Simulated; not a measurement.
# EuGa4: parallel and opposed starts, part 2 of 2

Wanted: the moments of EuGa4 and the energy of each order that was tried.

Plane-wave spin-polarised DFT; first run at LDA with U = 6 eV on Eu f; each input names its own settings.

So far, largest site moment (μB): step 2 (order 1, typed as ferro +) 6.94.

The database entry behind the starting cell differs from later determinations by our own check (about 0.5 % long), so it need not match the best structure at ambient conditions.

## 3. Order 2, typed as antiferro q=(0,0,1/2) +− (continued)

Level of this step: LDA with U = 6 eV on Eu f; plane-wave spin-polarised DFT, collinear, default PAW files, self-consistent single point.

Site moment by atom:

```
atom  site moment (μB)
 Eu1              6.95
 Eu2             -6.95
 Ga3              0.00
 Ga4              0.00
 Ga5              0.00
 Ga6              0.00
 Ga7              0.00
 Ga8              0.00
 Ga9              0.00
Ga10              0.00
```

The run ends antiferromagnetic, with moments up to 6.95 μB.

## 4. Order 3, typed as antiferro q=(0,1/2,0) +−

The cell is doubled to 10 atoms to hold this order.

This run holds the same structure in another cell (b 6.205 → 12.409 Å, c 12.409 → 6.205 Å).

Input file input.yaml:

```yaml
crystal:
  lattice:
    - [-2.21, 2.21, 5.36]
    - [4.42, -4.42, 10.72]
    - [2.21, 2.21, -5.36]
  atoms:
    - { symbol: Eu, position: [0.0, 0.0, 0.0], spin: 7.0 }
    - { symbol: Eu, position: [0.0, 0.5, 0.0], spin: -7.0 }
    - { symbol: Ga, position: [0.75, 0.125, 0.5] }
    - { symbol: Ga, position: [0.75, 0.625, 0.5] }
    - { symbol: Ga, position: [0.25, 0.375, 0.5] }
    - { symbol: Ga, position: [0.25, 0.875, 0.5] }
    - { symbol: Ga, position: [0.38, 0.19, 0.0] }
    - { symbol: Ga, position: [0.38, 0.69, 0.0] }
    - { symbol: Ga, position: [0.62, 0.31, 0.0] }
    - { symbol: Ga, position: [0.62, 0.81, 0.0] }
magnetization:
  spin_polarized: true
kpoints:
  mp_grid: { grid: [14, 7, 14] }
hamiltonian:
  xc: lda
  hubbard: { sites: [{ species: Eu, l: f, u_eff: 6.0 }] }
scf:
  occupations: { method: fermi_dirac, width: 0.15 }
  lower_state_search: "off"
checkpoint:
  write: ground.run
  compress: false
  write_wavefunctions: false
  write_every: 100000
```

Run with:

```sh
> dft run input.yaml --threads 4 --pin off --max-ram 8192MiB --backend cpu --events-out ev --progress --plain --runs-dir out
```

Numbers of over 12 decimals in the logs are rounded to 6 here.

The program printed:

```text
Eu: projections on atomic orbitals take those of the free atom [Kr 4d10] 4f7 5s2 5p6 5d0 6s2, of charge +0.00 (hamiltonian.pseudopotentials.projection_atoms); the dataset's partial waves leave at most 1.0e-3 of an orbital's norm unspanned inside its sphere
[...]
Bands: 94, of which v1, the nominal top of the filled ones, is band 69 counted from 1 (68 counted from 0)
Initial density: handed on by an earlier stage of this run
Starting moments: Σ|m| = 14 μB on 2 of 10 sites; this step starts from the density that it was given
[key lines of the parts left out:]
SCF converged after 13 iterations
Magnetization: 0.0000 μB (69.0000 up, 69.0000 down)
Free energy (F): -46791.240801 eV
Fermi energy:    10.510298 eV
```

Elapsed: 5 min, on 4 threads of Arm Neoverse V2, shared host; peak memory 7.7 GiB.

The run was cut off at the time limit after its SCF loop had closed; no result of it is taken.

## 5. Start 4: antiferro q=(1/2,1/2,1/2) +−

The density is converged from the given moments; the state reached depends on that start.

The cell is doubled to 10 atoms to hold this order.

This run holds the same structure in another cell (a 6.205 → 12.409 Å, b 6.205 → 10.720 Å, c 12.409 → 4.420 Å, α 138.3 → 90.0°, β 138.3 → 69.1°, γ 60.5 → 30.2°).

input.yaml, the sections that differ from step 4:

```yaml
crystal:
  lattice:
    - [-4.42, 4.42, 10.72]
    - [0.0, 0.0, 10.72]
    - [0.0, 4.42, 0.0]
  atoms:
    - { symbol: Eu, position: [0.0, 0.0, 0.0], spin: 7.0 }
    - { symbol: Eu, position: [0.5, 0.0, 0.0], spin: -7.0 }
    - { symbol: Ga, position: [0.0, 0.25, 0.5] }
    - { symbol: Ga, position: [0.5, 0.25, 0.5] }
    - { symbol: Ga, position: [0.5, 0.75, 0.5] }
    - { symbol: Ga, position: [0.0, 0.75, 0.5] }
    - { symbol: Ga, position: [0.0, 0.38, 0.0] }
    - { symbol: Ga, position: [0.5, 0.38, 0.0] }
    - { symbol: Ga, position: [0.0, 0.62, 0.0] }
    - { symbol: Ga, position: [0.5, 0.62, 0.0] }
kpoints:
  mp_grid: { grid: [7, 14, 14] }
# magnetization, hamiltonian, scf, checkpoint: as in step 4
```

The program printed:

```text
[...]
k-point 1 ↑: bands = [... 65 lower, 9.0941, 9.9125, 10.4663, 10.6444, 10.8409, 11.1770, 11.3921, 11.7209, ... 21 higher]
  k-point 2 ↑: bands = [... 65 lower, 9.6792, 10.1268, 10.3337, 10.3890, 10.3935, 10.6346, 11.5959, 12.1755, ... 21 higher]
  k-point 143 ↓: bands = [... 65 lower, 9.0654, 9.2222, 10.0373, 10.1913, 10.7015, 10.7773, 10.9497, 11.0168, ... 21 higher]
Occupation matrices written to <dir>
[key lines of the parts left out:]
SCF converged after 15 iterations (13 of them on 92 bands)
Magnetization: 0.0000 μB (69.0000 up, 69.0000 down)
Free energy (F): -46791.246172 eV
Fermi energy:    10.509638 eV
```

Wall time 2.1 min (4 threads); peak memory 4 GiB; 8.4 min of CPU time.

The run ends antiferromagnetic, with moments up to 6.95 μB, 0.575 meV an atom below the first run in free energy.

## 6. Ranking

Lowest of the starts tried; no proof of the ground state. Ranking, by row:

```csv
typed order,final state,order kept,energy over the lowest (meV an atom),energy (meV a magnetic atom),largest moment (μB),net moment (μB a cell),atoms
"antiferro q=(1/2,1/2,1/2) +-",antiferromagnetic,yes,0,0,6.952,0,10
ferro +,ferromagnetic,yes,0.576,2.877,6.942,7.033,5
"antiferro q=(0,0,1/2) +-",antiferromagnetic,yes,0.62,3.099,6.946,0,10
```

## 7. Outcome

* lowest state found: antiferromagnetic (typed antiferro q=(1/2,1/2,1/2) +−)
* largest site moment in that state: 6.95 μB
* net moment a cell in that state: 0 μB
* next state: ferromagnetic, 2.88 meV a magnetic atom higher

Of the runs that finished, the antiferromagnetic state from the start «antiferro q=(1/2,1/2,1/2) +−» lies lowest, with moments up to 6.95 μB, 2.9 meV a magnetic atom below the next, a ferromagnetic state. The moments on Eu change by no more than 1 % between the orders, so they keep their size. Not in the ranking, since the run did not finish: «antiferro q=(0,1/2,0) +−».

Caveats: Only free energies at a smearing of 0.15 eV are compared; with states at the Fermi level the differences shift at zero width. Only 3 distinct collinear end states were compared; further patterns, canted and longer-period orders are not in the ranking. Computed site moments are spin alone, inside a sphere; measured ones hold the orbital part as well. The cell is a database entry; whether it is the phase that this substance takes at low temperature was not checked, so the results belong to this structure alone. The program's own search for lower states was off in the run that this rests on. The 4f shell is half filled, so it carries no orbital moment to first order.

Computed beside measured:

```
        quantity  measured  LDA with U = 6 eV on Eu f
moment (Eu) (μB)       6.4              6.95 (+8.6 %)
```

Measured values from arxiv:1607.02239 (2016).

How well it matches: The moment is off by +8.6 %. No cell relaxation is part of this session.

[Logs and program files are shortened in this print: banners, set-up blocks, solver, clock and traceback lines can be left out without a mark of their own.]

[Logs are printed without paths, hosts, clocks, repeated set-up lines and the standing remarks that a program may print on its own settings, such as how far it seeks lower states.]

[Hosts, paths, dates, database ids (printed as entryN), source tags and the programs' standing remarks are cut or masked in the printed files.]

[Where a cell is said to come from a database of computed structures, the database is the Materials Project.]
